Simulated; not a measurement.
# C (Fd-3m): B_i (void), q = 0, part 2 of 2

Aim: the structure, spin and electronic states of B_i (void) in C (Fd-3m) with charge 0. The model is a cell of 128 host atoms with 1 B put in.

Plane-wave PAW DFT, PBEsol; relaxation and single points of a defect supercell.

So far. Step 2 (Geometry, PBEsol): Among the atoms that came to bonding distance: C62–B129 1.34 Å (from 1.78).

## (3) Single point

Level of this step: plane-wave PAW DFT, PBEsol; single point of a neutral defect supercell on the structure relaxed with PBEsol; PAW set soft_1.

Defect states can disperse in a cell of this size, so the energy is taken again at a 2×2×2 shifted mesh, on the relaxed structure. This run also reports how far each state near the gap is spread, and the spin density at the nuclei.

The sampling is now a 2×2×2 shifted mesh.

Contents of q0_M1.point/input.yaml:

```yaml
crystal:
  checkpoint: "../q0_M1.relax.run"
  host: checkpoint
basis:
  ecutwfc: 420
  xc_grid: 2
hamiltonian:
  xc: pbesol
  pseudopotentials: { kind: paw, paw: { folder: soft_1 }, xc_functional: pbe }
kpoints:
  mp_grid: { grid: [2, 2, 2], shift: [0.5, 0.5, 0.5] }
magnetization:
  spin_polarized: true
  initial_magnetization: 1
  spin_locking: { lock_magnetization: hard }
scf:
  occupations: { method: fermi_dirac, width: 0.01 }
  max_iter: 60
output:
  forces: true
  eigenvalues: true
  charged_corrections:
    epsilon: 5.87
    static_epsilon: 5.87
    defect_position: [0.1875, 0.6875, 0.6875]
  eigenstates: { localisation: true }
  populations: true
  efg: {}
  band_densities: [{ bands: [v1, v1] }, { bands: [c1, c1] }]
  write_density: true
  write_potential: true
  volumetric_format: npy
  elf: true
checkpoint:
  read: "../q0_M1.relax.run"
  write: "../q0_M1.point.run"
  compress: false
  write_wavefunctions: false
  write_every: 100000
```

Started as:

```console
> dft run input.yaml --threads 4 --pin off --max-ram 7536MiB --backend cpu --events-out ev --progress --plain --runs-dir out
```

Numbers of over 12 decimals in the logs are rounded to 6 here.

What it wrote:

```text
[...]
crystal.checkpoint: the structure is that of <dir>, a `relax` run, at its step 15: its result, under pbesol at a charge of 0 e; 129 atoms read, 0 with a starting moment; crystal.structure_sha256 for this input is
[...]
Crystal: 129 atoms, lattice volume = 718.100 Å³
Basis set: ecut = 420 eV, 14163 PW (Γ), exchange–correlation on 144×144×144 points (8 copies of the dense FFT grid, shifted against one another)
Bands: 387, of which v1, the nominal top of the filled ones, is band 258 counted from 1 (257 counted from 0)
Symmetry: 1 space group operations
[...]
k-points: 4 of 8 (time reversal used)
[...]
Starting moments: Σ|m| = 1 μB on 129 of 129 sites; this step starts from the density that it was given
[...]
iter 1 solved again at ethr=5.30e-6 eV; its pass at ethr=3.10e-3 eV (dr2=2.73e-2 eV) is discarded
[...]
SCF iter   6: F=-31715.059793 eV  HF=-31715.059793 eV  |F-HF|=1.56e-9  |Δ(HF+E_count)|=   4.90e-8  Δρ=8.12e-7 (↑8.12e-7 ↓8.07e-7)  dr2=1.22e-8  dr2_m=1.68e-10  M=1.000 μB ∫|m|=1.107 μB  ethr=1.94e-11  ⟨swp⟩=12.8  Hψ=18216  notcnv=0
SCF 1 converged in 6 iterations: F = -31715.059793 eV  dr2 = 1.22e-8
[...]
SCF converged after 6 iterations
Stability checked in part: among states of this total moment the steps that led to this state did not find it unstable. No probe was made; neither looks for a lower state of another moment (fixed_total_moment; see scf.lower_state_search)
Magnetization: 1.0000 μB (258.0000 up, 257.0000 down)
Absolute magnetization: 1.1088 μB (∫|ρ↑−ρ↓|, with the PAW one-centre terms)
[...]
Per-site moments (μB) at R_I (Å): [(0.0001166, 0.633361), (1.5304963550974555e-5, 0.633926), (0.000113568, 0.633401), [... 126 left out ...]
Free energy (F): -31715.059793 eV
[...]
Internal energy: -31715.059793 eV  (E = F + TS)
E sigma→0 (E₀):  -31715.059793 eV
Fermi energy:    16.124523 (↑ 16.366303, ↓ 15.090353) eV
[...]
--- Forces (eV/Å), atoms counted from 1 ---
  atom   1  C      0.03338634     0.03576331     0.04099802
  atom   2  C     -0.03297874    -0.03508548    -0.03606523
  [... 21 atoms left out ...]
  atom  24  C     -0.03559662    -0.03591892    -0.04059530
  [... 5 atoms left out ...]
  atom  30  C     -0.01474427    -0.05478428    -0.02815294
  atom  31  C      0.03354875     0.02604429     0.04290777
  atom  32  C     -0.01910659    -0.07175292    -0.01444509
  [... 21 atoms left out ...]
  atom  54  C     -0.05551706    -0.01516484    -0.02954429
  atom  55  C      0.02519505     0.03313862     0.04222599
  atom  56  C     -0.07079163    -0.01762729    -0.01529845
  [... 4 atoms left out ...]
  atom  61  C      0.06477452     0.06635776    -0.03115844
  [... 1 atom left out ...]
  atom  63  C      0.04475992     0.04650882     0.04126247
  [... 65 atoms left out ...]
  atom 129  B     -0.05300637    -0.04532447     0.12693817
  max |Σ_I F_I| component: 2.20e-5 eV/Å
--- PAW observables at the nuclei: V_zz in 10²¹ V/m², potentials from the cell's mean, atoms counted from 1 ---
  [... 46 lines on atoms farther from the defect left out ...]
  atom  24  C  V_zz =    +0.130336   η = 0.1786   by run symmetry: allowed
            electrostatic potential = -419.272897 V   contact ρ = 859.988482 e/Å³   contact ρ_s (e/Å³): all electrons -0.001507, valence -0.001474
  [... 10 lines on atoms farther from the defect left out ...]
  atom  30  C  V_zz =    -0.451632   η = 0.3765   by run symmetry: allowed
[...]
atom  31  C  V_zz =    +0.363155   η = 0.7325   by run symmetry: allowed
[...]
atom  32  C  V_zz =    -0.469945   η = 0.3942   by run symmetry: allowed
[...]
atom  54  C  V_zz =    -0.450533   η = 0.3730   by run symmetry: allowed
[...]
atom  55  C  V_zz =    +0.361894   η = 0.7336   by run symmetry: allowed
[...]
atom  56  C  V_zz =    -0.468818   η = 0.3908   by run symmetry: allowed
[...]
atom  61  C  V_zz =    -3.505896   η = 0.0270   by run symmetry: allowed
[...]
atom  63  C  V_zz =    -3.513896   η = 0.0116   by run symmetry: allowed
[...]
atom 129  B  V_zz =    +5.896523   η = 0.2717   by run symmetry: allowed
[...]
--- Band table (eV; the first three rows and the last of 8) ---
[...]
[... further k-points left out ...]
--- Löwdin populations: 129 sites ---
  site symbol       q [e]    m [muB]
     0      C      3.9874     0.0003
     1      C      3.9870     0.0000
  [... 21 atoms left out ...]
    23      C      3.9890     0.0002
  [... 5 atoms left out ...]
    29      C      3.9655     0.0023
    30      C      3.9921    -0.0001
    31      C      3.9654     0.0023
  [... 21 atoms left out ...]
    53      C      3.9655     0.0023
    54      C      3.9921    -0.0001
    55      C      3.9654     0.0023
  [... 4 atoms left out ...]
    60      C      4.0909     0.0480
  [... 1 atom left out ...]
    62      C      4.0902     0.0473
  [... 65 atoms left out ...]
   128      B      2.7591    -0.0156
  spilling = 0.003337 (of n_electrons = 515.000000)
--- Band densities, each state counted as filled ---
  window                                       electrons  max residual (eV)  cut levels
  bands: [v1, v1]                    1.000000 + 1.000000             4.8e-4           0
  bands: [c1, c1]                    1.000000 + 1.000000             4.5e-4           0
```

Wall time 4.8 min (4 threads of Arm Neoverse V1, shared host); peak memory 5.5 GiB; 17 min of CPU time.

The column dr2 measures how far the density is from self-consistency, as an energy; F and HF (Harris–Foulkes) agree once it is small.

Under PBEsol at a 2×2×2 shifted mesh the largest force component on this structure is 0.24 eV/Å, so it isn't at rest in these settings.

From eigenstates.tsv, first k-point; energies on the run's zero. The participation number counts the atoms that a state is spread over, of 129; bands count from 0.

```tsv
spin	band	energy (eV)	occupation	participation	largest share on	share
down	251	12.317	1.00	123.4	C108	0.01
down	252	12.452	1.00	116.4	C63	0.02
down	253	12.851	1.00	117.5	C62	0.03
down	254	13.253	1.00	13.8	C62	0.17
down	255	13.334	1.00	125.8	C20	0.01
down	256	13.452	1.00	121.6	C63	0.02
down	257	16.608	0.00	4.9	C62	0.44
down	258	17.094	0.00	6.6	B129	0.38
down	259	18.051	0.00	121.1	C31	0.01
down	260	18.104	0.00	125.4	C24	0.01
down	261	18.174	0.00	120.6	C20	0.01
up	252	12.435	1.00	120.0	C63	0.02
up	253	12.821	1.00	98.8	C62	0.04
up	254	13.120	1.00	16.5	C62	0.15
up	255	13.327	1.00	125.5	C20	0.01
up	256	13.438	1.00	124.6	C63	0.02
up	257	15.401	1.00	4.3	C62	0.47
up	258	17.091	0.00	6.7	B129	0.37
up	259	18.039	0.00	121.4	C69	0.01
up	260	18.088	0.00	124.1	C24	0.01
up	261	18.170	0.00	120.8	C20	0.01
up	262	18.214	0.00	119.0	C110	0.02
```

Under PBEsol at the first k-point of a 2×2×2 shifted mesh, the highest filled state is spin up, spread over 4 of 129 atoms, and the lowest empty one, 1.21 eV above it, is spin down, spread over 5 of 129 atoms.

Löwdin populations of the atoms near the centre, and their excess over far atoms of the same element, which can also hold differences between inequivalent host sites (the log counts sites from 0):

```tsv
atom	distance from the centre (Å)	electrons	excess
B129	1.09	2.759	-
C63	1.54	4.090	0.104
C61	1.55	4.091	0.104
C31	1.59	3.992	0.006
C55	1.59	3.992	0.006
C24	1.82	3.989	0.002
C30	1.82	3.965	-0.021
C32	1.82	3.965	-0.021
```

The largest moments in the atoms' spheres: C62 0.25, C61 0.03, C63 0.03, C38 0.02, C94 0.02, C36 0.02 μB.

Isotropic hyperfine couplings from the contact spin densities (Fermi contact term with core polarisation, no dipolar part), the largest:

```tsv
atom	isotope	distance from the centre (Å)	contact spin density (e/Å³)	A (MHz)
C63	13C	1.54	0.358	59.7
C61	13C	1.55	0.351	58.5
C62	13C	2.43	0.243	40.4
C38	13C	4.05	0.225	37.5
C94	13C	4.06	0.225	37.5
C36	13C	4.05	0.218	36.3
C92	13C	4.06	0.218	36.3
C69	13C	4.66	0.134	22.4
C67	13C	4.66	0.132	22.0
B129	11B	1.09	-0.0979	-20.8
```

Spin density in the ac plane at fractional y = 0.688, through the centre, with atoms of C within 0.45 Å of it.

Ten even steps from '_' (-0.32 × 1e-2 e/Å³) to '@' (2.07 × 1e-2 e/Å³), each cell a mean:
```
........................................................
......::::::::..........................................
......--==++==..........................................
......::==##@@--........................................
........::--++==::......................................
............--####--....................................
........____--%%@@++....................................
..........____::==--..........::........................
..............____..__........----::....................
......::::..--**==..________..--++--....................
......::==++==%%@@--________..--====::..::..............
......::--##@@++##==......__....__::......::............
........::--**==::--..........::..____..................
..........::::::..............--==::....................
..............................--++==::..................
..............................::----::..................
........................................::::............
........................................::..............
........................................................
........................................................
........................................................
........................................................
........................................................
........................................................
```
Columns run along a (10.1 Å), rows up along c (10.1 Å). Atoms in or near the plane, at fractional coordinates: C at (0.24, 0.50), C at (0.23, 0.78).

Valence density in the ac plane at fractional y = 0.688, through the centre, with atoms of C within 0.45 Å of it. It is the smooth field of the valence electrons, not physical close to the nuclei.

Values in e/Å³, 13 rows by 16 columns, each cell a mean:
```
0.6 0.5 0.2 0.2 0.6 0.6 0.2 0.2 0.6 0.6 0.2 0.2 0.6 0.5 0.2 0.2
0.3 0.3 0.4 0.6 0.5 0.3 0.2 0.3 0.3 0.3 0.3 0.3 0.3 0.3 0.3 0.3
1.3 0.5 0.4 1.2 1.5 0.5 0.3 0.8 1.2 0.5 0.3 0.8 1.3 0.5 0.3 0.9
0.9 0.6 0.2 0.5 1.0 0.5 0.1 0.3 0.9 0.7 0.2 0.3 0.9 0.6 0.2 0.3
0.3 0.3 0.2 0.4 0.6 0.3 0.2 0.2 0.2 0.3 0.2 0.2 0.3 0.3 0.2 0.2
1.0 0.4 0.5 1.0 1.1 0.4 0.2 0.5 0.8 0.4 0.3 0.7 1.0 0.4 0.3 0.8
1.2 0.7 0.3 0.8 1.4 0.6 0.1 0.3 1.1 0.9 0.3 0.4 1.2 0.8 0.2 0.5
0.3 0.4 0.2 0.2 0.4 0.4 0.2 0.1 0.3 0.4 0.2 0.2 0.3 0.4 0.2 0.2
0.7 0.3 0.3 0.6 0.7 0.3 0.3 0.6 0.7 0.3 0.3 0.6 0.6 0.3 0.3 0.6
1.4 0.7 0.2 0.6 1.4 0.7 0.2 0.6 1.4 0.7 0.2 0.6 1.4 0.7 0.2 0.6
0.4 0.5 0.2 0.2 0.4 0.5 0.2 0.2 0.4 0.4 0.2 0.2 0.4 0.5 0.2 0.2
0.5 0.3 0.3 0.4 0.4 0.3 0.3 0.4 0.4 0.3 0.3 0.5 0.4 0.3 0.3 0.5
1.4 0.6 0.3 0.8 1.4 0.6 0.3 0.8 1.4 0.6 0.3 0.8 1.4 0.6 0.3 0.8
```
Columns run along a (10.1 Å), rows up along c (10.1 Å). Atoms in or near the plane, at fractional coordinates: C at (0.24, 0.50), C at (0.23, 0.78).

Electrostatic potential energy in the ac plane at fractional y = 0.688, through the centre, with atoms of C within 0.45 Å of it. With pseudopotentials it is smooth inside the atoms' cores, unlike the true potential.

Ten even steps from '0' (-18 eV) to '9' (15 eV), each cell a mean:
```
6579999657999965799996579999
9999999999999999999999999999
9999988999999999999999999999
7899862489998789999877999987
1589950038998425899842589973
0179984017999511699951169985
6579998668999864699986479998
9899998668999999899999899999
9999998646899999999999999999
7999976766899989999987899987
1589850268999755899852489983
0179971027999841589961169985
6579996337999975589997468998
9899999888999999899999989999
9999999999999999999999999999
8999987899998789999988999987
1589984258998414899852589984
1169995116999611699961069996
6469999656999965799996468999
9889999988999999999999889999
9999999999999999999999999999
7999987899998789999877999987
1589984258998425899841589983
0169996116999511699950169995
```
Columns run along a (10.1 Å; values clipped at the 3rd and 97th percentile), rows up along c (10.1 Å). Atoms in or near the plane, at fractional coordinates: C at (0.24, 0.50), C at (0.23, 0.78).

From the caveats of place-levels on the PBEsol run of this state at a 2×2×2 shifted mesh, each cut to its opening words:

- charge 0 (1 μB): its displacements don't fall off away from the defect: farther atoms stand 0.011 Å off the host's places

## (4) Outcome

| Property | Result |
| --- | --- |
| charge | 0 |
| total moment | 1.00 μB, locked in the input |
| energy gained in the first finished relaxation of this state as set up | 15.34 eV, from the start as set up |
| largest displacement from the places given at the start | 1.10 Å |
| neighbours of B129 | C 1.34, C 1.45, C 1.45, C 2.18, C 2.18, C 2.18, C 2.18, C 2.20, C 2.20 Å |
| highest filled state at the first k-point | spin up, spread over 4 of 129 atoms |
| lowest empty state at the first k-point | 1.21 eV above it, spin down, spread over 5 of 129 atoms |

What this shows: At charge 0 the cell relaxes by 15.34 eV from its start (a figure that depends in part on that start) in its first finished relaxation; after the last one (PBEsol) atoms stand up to 1.10 Å from the places given at the start; at the first k-point the highest filled state is spread over 4 of 129 atoms and the lowest empty one lies 1.21 eV above it. place-levels (PBEsol) holds charge 0 at 1 μB, and puts (+1/0) at 1.16 eV and (0/−1) at 3.96 eV above the valence top, with a gap of 4.02 eV. The energy fell by 15.344 eV from the randomly displaced start; against the sites as typed, B129 ends farthest off, by 1.10 Å, once the mean shift is taken out. B129 ends 1.09 Å from where it was put, so the defect's name tells the start alone. Limits: PBEsol makes the gap too small and tends to spread out bound carriers; force components of up to 0.24 eV/Å remain in a run at the final settings.

[Logs are printed without paths, hosts, clocks, repeated set-up lines and the standing remarks that a program may print on its own settings, such as how far it seeks lower states.]

[Hosts, paths, dates, database ids (printed as entryN), source tags and the programs' standing remarks are cut or masked in the printed files.]

[A defect's name tells the site on which it was built; relaxed atoms can leave that site.]

[For some hosts the program warned that the k-mesh of the response run may be too coarse for force constants and the static dielectric constant; such warnings are not shown here.]
